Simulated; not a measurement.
# ThSiO4 (I4_1/amd): the host for defect calculations, part 3 of 3

Before any defect goes in: ThSiO4 (I4_1/amd) at rest, and how it screens a charge.

Plane-wave PAW DFPT, PBEsol; dielectric tensors, Born charges and zone-centre modes of the host; PAW set soft_1 (the session's first sound run).

So far. Step 2 (Dielectric tensors of the host): The principal values of the electronic dielectric tensor are 3.70, 3.70 and 3.93. The principal values of the static dielectric tensor are 12.00, 13.49 and 13.49.

**4. Defect free supercell relaxed from displaced atoms**

This step: plane-wave PAW DFT, PBEsol; relaxation of the defect-free supercell from random displacements, a test of the host's stability; PAW set soft_1.

pristine.rattled/input.yaml reads:

```yaml
crystal:
  lattice:
    - [-7.1303294399, 7.1303294399, 6.3020075625]
    - [7.1303294399, -7.1303294399, 6.3020075625]
    - [7.1303294399, 7.1303294399, -6.3020075625]
  atoms:
    - { symbol: Th, position: [0.25, 0.25, 0.0] }
    - { symbol: Th, position: [0.125, 0.375, 0.25] }
    - { symbol: Si, position: [0.0, 0.0, 0.0] }
    - { symbol: Si, position: [0.375, 0.125, 0.25] }
    - { symbol: O, position: [0.0834686434, 0.1720873303, 0.0886186868] }
    - { symbol: O, position: [0.3698499566, 0.2084686434, 0.1613813132] }
    - { symbol: O, position: [0.0470873303, 0.2084686434, 0.3386186868] }
    - { symbol: O, position: [0.0834686434, 0.4948499566, 0.4113813132] }
    - { symbol: O, position: [0.3279126697, 0.4165313566, 0.4113813132] }
    - { symbol: O, position: [0.2915313566, 0.1301500434, 0.3386186868] }
    - { symbol: O, position: [0.2915313566, 0.4529126697, 0.1613813132] }
    - { symbol: O, position: [0.0051500434, 0.4165313566, 0.0886186868] }
    - { symbol: Th, position: [0.25, 0.25, 0.5] }
    - { symbol: Th, position: [0.125, 0.375, 0.75] }
    - { symbol: Si, position: [0.0, 0.0, 0.5] }
    - { symbol: Si, position: [0.375, 0.125, 0.75] }
    - { symbol: O, position: [0.0834686434, 0.1720873303, 0.5886186868] }
    - { symbol: O, position: [0.3698499566, 0.2084686434, 0.6613813132] }
    - { symbol: O, position: [0.0470873303, 0.2084686434, 0.8386186869] }
    - { symbol: O, position: [0.0834686434, 0.4948499566, 0.9113813132] }
    - { symbol: O, position: [0.3279126697, 0.4165313566, 0.9113813132] }
    - { symbol: O, position: [0.2915313566, 0.1301500434, 0.8386186869] }
    - { symbol: O, position: [0.2915313566, 0.4529126697, 0.6613813132] }
    - { symbol: O, position: [0.0051500434, 0.4165313566, 0.5886186868] }
    - { symbol: Th, position: [0.25, 0.75, 0.0] }
    - { symbol: Th, position: [0.125, 0.875, 0.25] }
    - { symbol: Si, position: [0.0, 0.5, 0.0] }
    - { symbol: Si, position: [0.375, 0.625, 0.25] }
    - { symbol: O, position: [0.0834686434, 0.6720873303, 0.0886186868] }
    - { symbol: O, position: [0.3698499566, 0.7084686434, 0.1613813132] }
[... 60 atom lines left out ...]
    - { symbol: O, position: [0.5470873303, 0.7084686434, 0.8386186869] }
    - { symbol: O, position: [0.5834686434, 0.9948499566, 0.9113813132] }
    - { symbol: O, position: [0.8279126697, 0.9165313566, 0.9113813132] }
    - { symbol: O, position: [0.7915313566, 0.6301500434, 0.8386186869] }
    - { symbol: O, position: [0.7915313566, 0.9529126697, 0.6613813132] }
    - { symbol: O, position: [0.5051500434, 0.9165313566, 0.5886186868] }
basis:
  ecutwfc: 420
  xc_grid: 2
hamiltonian:
  xc: pbesol
  pseudopotentials: { kind: paw, paw: { folder: soft_1 }, xc_functional: pbe }
kpoints:
  mp_grid: { grid: [1, 1, 1] }
scf:
  occupations: { method: fermi_dirac, width: 0.01 }
  max_iter: 100
  lower_state_search: "off"
output:
  forces: true
relax:
  f_tol: 0.015
  max_steps: 120
  random_displacement: { amplitude: 0.06, seed: 749 }
checkpoint:
  write: "../pristine.rattled.run"
  compress: false
  write_wavefunctions: false
  write_every: 100000
```

Run with:

```console
> dft run input.yaml --threads 4 --pin off --max-ram 17899MiB --backend cpu --events-out ev --progress --plain --runs-dir out
```

Numbers of over 12 decimals in the logs are rounded to 6 here.

The program printed:

```text
[...]
Crystal: 96 atoms, lattice volume = 1281.617 Å³
Basis set: ecut = 420 eV, 25017 PW (Γ), exchange–correlation on 160×160×160 points (8 copies of the dense FFT grid, shifted against one another)
Bands: 416, of which v1, the nominal top of the filled ones, is band 320 counted from 1 (319 counted from 0)
Symmetry: 1 space group operations
k-points: 1
[...]
SCF iter   1: F=—  HF=-255010.273783 eV  |F-HF|=—  |Δ(HF+E_count)|=         —  Δρ=6.65e-2  dr2=9.22e1  ethr=3.10e-3  ⟨swp⟩=5.0  Hψ=1683  notcnv=0  defer=5
[...]
SCF iter  10: F=-254984.904662 eV  HF=-254984.904661 eV  |F-HF|=2.72e-7  |Δ(HF+E_count)|=   1.11e-6  Δρ=7.71e-6  dr2=7.01e-7  ethr=8.79e-10  ⟨swp⟩=3.0  Hψ=1373  notcnv=0
SCF 1 converged in 10 iterations: F = -254984.904662 eV  dr2 = 7.01e-7
[...]
relax step   1: F+E_penalty+E_count = -254984.90466163 eV  Δ(F+E_penalty+E_count) = +0.000e0 eV  max|allowed force component| = 4.854e0 eV/Å  Δτ_max = 0.0000 Å  (10 SCF iters, dr2 threshold 5.63e-6 eV, accepted)
[... the SCF cycles and remarks between the steps are left out from here to the last step ...]
relax step   2: F+E_penalty+E_count = -254986.11269973 eV  Δ(F+E_penalty+E_count) = -1.208e0 eV  max|allowed force component| = 3.187e0 eV/Å  Δτ_max = 0.1960 Å  (7 SCF iters, dr2 threshold 1.00e-4 eV, accepted)
relax step   3: F+E_penalty+E_count = -254988.65790482 eV  Δ(F+E_penalty+E_count) = -2.545e0 eV  max|allowed force component| = 8.656e-2 eV/Å  Δτ_max = 0.1412 Å  (6 SCF iters, dr2 threshold 1.00e-4 eV, accepted)
relax step   4: F+E_penalty+E_count = -254988.66513845 eV  Δ(F+E_penalty+E_count) = -7.234e-3 eV  max|allowed force component| = 2.223e-3 eV/Å  Δτ_max = 0.0180 Å  (6 SCF iters, dr2 threshold 4.68e-7 eV, accepted)
[...]
SCF iter   3: F=-254988.665139 eV  HF=-254988.665139 eV  |F-HF|=2.65e-8  |Δ(HF+E_count)|=   2.99e-8  Δρ=1.30e-6  dr2=3.47e-8  ethr=1.20e-11  ⟨swp⟩=2.0  Hψ=1079  notcnv=0
SCF 5 converged in 3 iterations: F = -254988.665139 eV  dr2 = 3.47e-8
relax step   5: F+E_penalty+E_count = -254988.66513864 eV  Δ(F+E_penalty+E_count) = -1.855e-7 eV  max|allowed force component| = 2.237e-3 eV/Å  Δτ_max = 0.0000 Å  (3 SCF iters, accepted)
SCF converged after 3 iterations
Free energy (F): -254988.665139 eV
[...]
Internal energy: -254988.665139 eV  (E = F + TS)
E sigma→0 (E₀):  -254988.665139 eV
Fermi energy:    10.103943 eV
[...]
--- Forces (eV/Å), atoms counted from 1 ---
  atom   1  Th    -0.00012206     0.00022176    -0.00009923
  atom   2  Th    -0.00082986     0.00040649     0.00065012
  atom   3  Si    -0.00036138     0.00024189     0.00135340
  atom   4  Si     0.00085115     0.00059999    -0.00033607
  atom   5  O     -0.00008625     0.00002425     0.00039656
  atom   6  O      0.00001291     0.00108760    -0.00078073
  atom   7  O      0.00026241     0.00062485     0.00045547
  atom   8  O      0.00068168     0.00002418     0.00013887
  atom   9  O      0.00099820    -0.00148014    -0.00126457
  atom  10  O      0.00072245     0.00087615    -0.00054130
  atom  11  O      0.00001969     0.00041684    -0.00067169
  atom  12  O     -0.00098966     0.00094617    -0.00124576
  atom  13  Th     0.00095601    -0.00039288    -0.00130014
  atom  14  Th     0.00097864    -0.00087189     0.00020010
  atom  15  Si     0.00055538    -0.00007519    -0.00003589
  atom  16  Si    -0.00018150     0.00003775     0.00093130
  atom  17  O     -0.00031740    -0.00001495     0.00025085
  atom  18  O     -0.00193115    -0.00071288     0.00072643
  atom  19  O      0.00113816     0.00053808     0.00030413
  atom  20  O     -0.00005547    -0.00137229     0.00011825
  atom  21  O     -0.00039753    -0.00086183    -0.00073877
  atom  22  O      0.00078906    -0.00038549    -0.00108011
  atom  23  O      0.00153939    -0.00028709    -0.00009158
  atom  24  O      0.00106003     0.00010811     0.00020044
  atom  25  Th    -0.00044021    -0.00115481    -0.00122599
  atom  26  Th     0.00134259     0.00002067     0.00027045
  atom  27  Si    -0.00015023    -0.00009054     0.00071037
  atom  28  Si     0.00031109     0.00072412     0.00191652
  atom  29  O      0.00106950     0.00120667     0.00025282
  atom  30  O     -0.00000278    -0.00026424    -0.00053584
  atom  31  O      0.00040966     0.00078875     0.00118083
  atom  32  O      0.00016157    -0.00191461     0.00027565
  atom  33  O     -0.00066816    -0.00192837    -0.00081794
  atom  34  O      0.00207082     0.00189221    -0.00041755
  atom  35  O      0.00053513     0.00089422    -0.00006465
  atom  36  O     -0.00022124     0.00066989     0.00043427
  atom  37  Th    -0.00074726     0.00110381    -0.00016489
  atom  38  Th    -0.00012839     0.00067687    -0.00031457
  atom  39  Si    -0.00053894     0.00023795     0.00205262
  atom  40  Si    -0.00004262     0.00098152     0.00009428
[...]
atom  85  Th    -0.00102639    -0.00084795     0.00129810
  atom  86  Th    -0.00006555    -0.00025924    -0.00078188
  atom  87  Si    -0.00087255    -0.00052858     0.00075215
  atom  88  Si    -0.00138836     0.00116505     0.00036772
  atom  89  O      0.00013639    -0.00014957     0.00021080
  atom  90  O      0.00084101    -0.00087005     0.00185509
  atom  91  O      0.00025824    -0.00009795    -0.00030022
  atom  92  O     -0.00050585    -0.00062891     0.00017756
  atom  93  O     -0.00051438    -0.00048104    -0.00035586
  atom  94  O      0.00064987     0.00047277    -0.00034913
  atom  95  O     -0.00197069     0.00056842    -0.00172149
  atom  96  O      0.00043951     0.00044963    -0.00162023
  max |Σ_I F_I| component: 6.18e-5 eV/Å
--- Relaxed structure (5 steps of the walk, 5 accepted, 0 SCFs on fresh bases) ---
  F+E_penalty+E_count = -254988.66513864 eV   max|allowed force component| = 2.237e-3 eV/Å
  atoms:
    - { symbol: Th, position: [0.249915, 0.250129, 0.000135] }
    - { symbol: Th, position: [0.124901, 0.375129, 0.250133] }
    - { symbol: Si, position: [-0.000113, 0.000127, 0.000124] }
    - { symbol: Si, position: [0.374893, 0.125097, 0.250083] }
    - { symbol: O, position: [0.083340, 0.172189, 0.088745] }
    - { symbol: O, position: [0.369727, 0.208557, 0.161482] }
    - { symbol: O, position: [0.046969, 0.208544, 0.338740] }
    - { symbol: O, position: [0.083361, 0.494940, 0.411527] }
    - { symbol: O, position: [0.327866, 0.416667, 0.411483] }
    - { symbol: O, position: [0.291439, 0.130270, 0.338690] }
    - { symbol: O, position: [0.291446, 0.453065, 0.161484] }
    - { symbol: O, position: [0.005086, 0.416718, 0.088770] }
    - { symbol: Th, position: [0.249915, 0.250092, 0.500097] }
    - { symbol: Th, position: [0.124944, 0.375105, 0.750118] }
    - { symbol: Si, position: [-7.411602765461378e-5, 9.998629895147104e-5, 0.500131] }
    - { symbol: Si, position: [0.374901, 0.125110, 0.750140] }
    - { symbol: O, position: [0.083355, 0.172165, 0.588729] }
    - { symbol: O, position: [0.369721, 0.208614, 0.661583] }
    - { symbol: O, position: [0.046992, 0.208534, 0.838702] }
    - { symbol: O, position: [0.083400, 0.494920, 0.911533] }
    - { symbol: O, position: [0.327903, 0.416709, 0.911547] }
    - { symbol: O, position: [0.291500, 0.130294, 0.838793] }
    - { symbol: O, position: [0.291474, 0.453050, 0.661463] }
    - { symbol: O, position: [0.005084, 0.416659, 0.588745] }
    - { symbol: Th, position: [0.249923, 0.750108, 0.000103] }
    - { symbol: Th, position: [0.124887, 0.875083, 0.250082] }
    - { symbol: Si, position: [-9.179728046498914e-5, 0.500107, 0.000101] }
    - { symbol: Si, position: [0.374875, 0.625119, 0.250108] }
    - { symbol: O, position: [0.083317, 0.672169, 0.088677] }
    - { symbol: O, position: [0.369742, 0.708589, 0.161509] }
    - { symbol: O, position: [0.046950, 0.708524, 0.338719] }
    - { symbol: O, position: [0.083402, 0.994915, 0.411547] }
    - { symbol: O, position: [0.327831, 0.916694, 0.411512] }
    - { symbol: O, position: [0.291390, 0.630285, 0.338682] }
    - { symbol: O, position: [0.291442, 0.953037, 0.161450] }
    - { symbol: O, position: [0.005056, 0.916680, 0.088741] }
    - { symbol: Th, position: [0.249887, 0.750128, 0.500119] }
    - { symbol: Th, position: [0.124892, 0.875110, 0.750136] }
    - { symbol: Si, position: [-9.292873520995654e-5, 0.500109, 0.500137] }
    - { symbol: Si, position: [0.374906, 0.625112, 0.750092] }
    - { symbol: O, position: [0.083329, 0.672170, 0.588745] }
    - { symbol: O, position: [0.369743, 0.708595, 0.661510] }
    - { symbol: O, position: [0.046942, 0.708539, 0.838748] }
    - { symbol: O, position: [0.083312, 0.994935, 0.911488] }
    - { symbol: O, position: [0.327862, 0.916672, 0.911497] }
    - { symbol: O, position: [0.291460, 0.630273, 0.838713] }
    - { symbol: O, position: [0.291421, 0.953047, 0.661483] }
    - { symbol: O, position: [0.005093, 0.916671, 0.588767] }
    - { symbol: Th, position: [0.749923, 0.250144, 0.000137] }
    - { symbol: Th, position: [0.624921, 0.375119, 0.250148] }
    - { symbol: Si, position: [0.499925, 0.000128, 0.000127] }
    - { symbol: Si, position: [0.874912, 0.125135, 0.250147] }
    - { symbol: O, position: [0.583353, 0.172188, 0.088742] }
    - { symbol: O, position: [0.869740, 0.208604, 0.161552] }
    - { symbol: O, position: [0.546953, 0.208543, 0.338724] }
    - { symbol: O, position: [0.583387, 0.494958, 0.411548] }
    - { symbol: O, position: [0.827849, 0.416664, 0.411504] }
    - { symbol: O, position: [0.791483, 0.130308, 0.338785] }
    - { symbol: O, position: [0.791446, 0.453065, 0.161495] }
    - { symbol: O, position: [0.505109, 0.416700, 0.088814] }
    - { symbol: Th, position: [0.749910, 0.250136, 0.500150] }
    - { symbol: Th, position: [0.624881, 0.375129, 0.750147] }
    - { symbol: Si, position: [0.499888, 0.000151, 0.500130] }
    - { symbol: Si, position: [0.874935, 0.125143, 0.750132] }
[...]
- { symbol: Th, position: [0.749895, 0.750142, 0.000143] }
    - { symbol: Th, position: [0.624914, 0.875152, 0.250167] }
    - { symbol: Si, position: [0.499962, 0.500154, 0.000205] }
    - { symbol: Si, position: [0.874893, 0.625123, 0.250131] }
[...]
- { symbol: O, position: [0.827863, 0.916671, 0.411517] }
    - { symbol: O, position: [0.791461, 0.630297, 0.338759] }
    - { symbol: O, position: [0.791445, 0.953073, 0.161510] }
    - { symbol: O, position: [0.505107, 0.916681, 0.088744] }
    - { symbol: Th, position: [0.749896, 0.750120, 0.500141] }
    - { symbol: Th, position: [0.624917, 0.875153, 0.750128] }
    - { symbol: Si, position: [0.499919, 0.500130, 0.500145] }
    - { symbol: Si, position: [0.874880, 0.625117, 0.750137] }
    - { symbol: O, position: [0.583347, 0.672189, 0.588759] }
    - { symbol: O, position: [0.869705, 0.708543, 0.661507] }
    - { symbol: O, position: [0.546966, 0.708549, 0.838723] }
    - { symbol: O, position: [0.583388, 0.994962, 0.911529] }
    - { symbol: O, position: [0.827831, 0.916702, 0.911519] }
    - { symbol: O, position: [0.791438, 0.630306, 0.838751] }
    - { symbol: O, position: [0.791457, 0.953084, 0.661497] }
    - { symbol: O, position: [0.505088, 0.916710, 0.588744] }
```

Wall time 64 s (4 threads of Arm Neoverse V1, shared host); peak memory 1.8 GiB.

Relaxation path:

| step | energy less that of the first step (eV) | largest force component (eV/Å) |
| --- | --- | --- |
| 1 | 0.0000 | 4.8539 |
| 2 | -1.2080 | 3.1869 |
| 3 | -3.7532 | 0.0866 |
| 4 | -3.7605 | 0.0022 |
| 5 | -3.7605 | 0.0022 |

The relaxation ends 39 meV an atom lower than the displaced start, with a largest force component of 0.0022 eV/Å.

**5. Host on a dense mesh**

This step: plane-wave PAW DFT, PBEsol; single point of the defect-free host, a test of the k-point sampling; PAW set soft_1.

System of this step: ThSiO4 (I4_1/amd). It takes space group I4_1/amd (No. 141, tetragonal). The conventional cell has a = 7.130 Å, b = 7.130 Å, c = 6.302 Å, α = 90.00°, β = 90.00°, γ = 90.00°. Nearest to Th lie 8 O at 2.36 to 2.45 Å. Si has 4 O at 1.64 Å nearest. Nearest to O lie 1 Si at 1.64 Å and 2 Th at 2.36 to 2.45 Å. Farther neighbours and most contacts between anions are not listed.

dense/input.yaml reads:

```yaml
crystal:
  lattice:
    - [-3.5651647199, 3.5651647199, 3.1510037813]
    - [3.5651647199, -3.5651647199, 3.1510037813]
    - [3.5651647199, 3.5651647199, -3.1510037813]
  atoms:
    - { symbol: Th, position: [0.5, 0.5, 0.0] }
    - { symbol: Th, position: [0.25, 0.75, 0.5] }
    - { symbol: Si, position: [0.0, 0.0, 0.0] }
    - { symbol: Si, position: [0.75, 0.25, 0.5] }
    - { symbol: O, position: [0.1669372869, 0.3441746606, 0.1772373737] }
    - { symbol: O, position: [0.7396999133, 0.4169372869, 0.3227626263] }
    - { symbol: O, position: [0.0941746606, 0.4169372869, 0.6772373737] }
    - { symbol: O, position: [0.1669372869, 0.9896999133, 0.8227626263] }
    - { symbol: O, position: [0.6558253394, 0.8330627131, 0.8227626263] }
    - { symbol: O, position: [0.5830627131, 0.2603000867, 0.6772373737] }
    - { symbol: O, position: [0.5830627131, 0.9058253394, 0.3227626263] }
    - { symbol: O, position: [0.0103000867, 0.8330627131, 0.1772373737] }
basis:
  ecutwfc: 420
  xc_grid: 2
hamiltonian:
  xc: pbesol
  pseudopotentials: { kind: paw, paw: { folder: soft_1 }, xc_functional: pbe }
kpoints:
  mp_grid: { grid: [6, 6, 6] }
scf:
  occupations: { method: fermi_dirac, width: 0.01 }
  max_iter: 100
  lower_state_search: "off"
checkpoint:
  write: "../dense.run"
  compress: false
  write_wavefunctions: false
  write_every: 100000
```

The program printed:

```text
[...]
Crystal: 12 atoms, lattice volume = 160.202 Å³
Basis set: ecut = 420 eV, 3111 PW (Γ), exchange–correlation on 80×80×80 points (8 copies of the dense FFT grid, shifted against one another)
Bands: 52, of which v1, the nominal top of the filled ones, is band 40 counted from 1 (39 counted from 0)
Symmetry: 16 space group operations
[...]
k-points: 30 of 216
[...]
SCF iter   1: F=—  HF=-31876.743946 eV  |F-HF|=—  |Δ(HF+E_count)|=         —  Δρ=6.54e-2  dr2=1.15e1  ethr=3.10e-3  ⟨swp⟩=5.9  Hψ=6309  notcnv=0
[...]
SCF iter   5: F=—  HF=-31873.605614 eV  |F-HF|=—  |Δ(HF+E_count)|=   7.15e-3  Δρ=1.06e-3  dr2=2.99e-3  ethr=4.95e-5  ⟨swp⟩=2.1  Hψ=2378  notcnv=0  defer=84
automatic band count: iteration 5 solves 48 bands in place of 52: the levels show a gap, and the empty bands left out lie too high to hold charge; the band table lists the bands solved (type scf.n_extra_bands for more)
SCF iter   6: F=—  HF=-31873.607865 eV  |F-HF|=—  |Δ(HF+E_count)|=   2.25e-3  Δρ=2.08e-4  dr2=8.06e-5  ethr=3.74e-6  ⟨swp⟩=2.0  Hψ=2494  notcnv=0  defer=84
[...]
SCF iter   9: F=-31873.608080 eV  HF=-31873.608080 eV  |F-HF|=4.93e-9  |Δ(HF+E_count)|=   1.97e-7  Δρ=1.69e-6  dr2=5.17e-9  ethr=1.25e-10  ⟨swp⟩=2.8  Hψ=2812  notcnv=0
SCF 1 converged in 9 iterations: F = -31873.608080 eV  dr2 = 5.17e-9
[...]
SCF converged after 9 iterations
Free energy (F): -31873.608080 eV
[...]
Internal energy: -31873.608080 eV  (E = F + TS)
E sigma→0 (E₀):  -31873.608080 eV
Fermi energy:    10.102945 eV
[...]
```

It took 4.5 s on 4 threads; peak memory 0.62 GiB.

**6. Defect free supercell at the zone centre**

The supercell is run at the zone centre, to see how far that sampling misses the dense mesh.

System of this step: ThSiO4 (I4_1/amd). The cell holds 96 atoms: 16 Th, 16 Si and 64 O. Its edges and angles: a = 11.891 Å, b = 11.891 Å, c = 11.891 Å, α = 106.3°, β = 106.3°, γ = 116.0°.

pristine.sampling_gamma/input.yaml, as its differences from pristine.rattled/input.yaml of step 4:

```diff
@@ -55,10 +55,4 @@
   lower_state_search: "off"
-output:
-  forces: true
-relax:
-  f_tol: 0.015
-  max_steps: 120
-  random_displacement: { amplitude: 0.06, seed: 749 }
 checkpoint:
-  write: "../pristine.rattled.run"
+  write: "../pristine.sampling_gamma.run"
   compress: false
```

The program printed:

```text
[...]
Crystal: 96 atoms, lattice volume = 1281.617 Å³
Basis set: ecut = 420 eV, 25017 PW (Γ), exchange–correlation on 160×160×160 points (8 copies of the dense FFT grid, shifted against one another)
Bands: 416, of which v1, the nominal top of the filled ones, is band 320 counted from 1 (319 counted from 0)
Symmetry: 128 space group operations
[...]
k-points: 1
[...]
SCF iter   1: F=—  HF=-255013.794864 eV  |F-HF|=—  |Δ(HF+E_count)|=         —  Δρ=6.54e-2  dr2=9.17e1  ethr=3.10e-3  ⟨swp⟩=6.0  Hψ=1742  notcnv=0
[...]
SCF iter   9: F=-254988.665074 eV  HF=-254988.665074 eV  |F-HF|=3.58e-8  |Δ(HF+E_count)|=   1.43e-6  Δρ=1.73e-6  dr2=4.21e-8  ethr=1.56e-11  ⟨swp⟩=4.0  Hψ=1017  notcnv=0
SCF 1 converged in 9 iterations: F = -254988.665074 eV  dr2 = 4.21e-8
[...]
SCF converged after 9 iterations
Free energy (F): -254988.665074 eV
[...]
Internal energy: -254988.665074 eV  (E = F + TS)
E sigma→0 (E₀):  -254988.665074 eV
Fermi energy:    10.104440 eV
[...]
```

Elapsed: 16 s, on 4 threads; peak memory 1.8 GiB; 60 s of CPU time.

**7. Results**

| Property | Result |
| --- | --- |
| electronic dielectric constant | principal values (3.70, 3.70, 3.93) |
| static dielectric constant | principal values (12.00, 13.49, 13.49) |
| gap on the k-mesh of the response run (PBEsol) | 5.00 eV |
| supercell relaxed in its symmetry less the displaced and relaxed one | 0.000 eV |
| energy an atom at the zone centre alone less that on the dense mesh | 0.002 eV |

**Reading.** Step 4: The energy fell by 3.760 eV from the randomly displaced start; the atoms end within 0.005 Å of the sites as typed, once the mean shift is taken out. The displaced cell ends within 0.01 eV of the symmetric one relaxed in its symmetry, so no lower structure shows in this supercell. The k-mesh can miss the band edges, so this gap is an upper bound at this level. All at zero temperature.

[Logs are printed without paths, hosts, clocks, repeated set-up lines and the standing remarks that a program may print on its own settings, such as how far it seeks lower states.]

[Hosts, paths, dates, database ids (printed as entryN), source tags and the programs' standing remarks are cut or masked in the printed files.]

[Runs of the host that timed out are not shown.]

[For some hosts the program warned that the k-mesh of the response run may be too coarse for force constants and the static dielectric constant; such warnings are not always shown.]
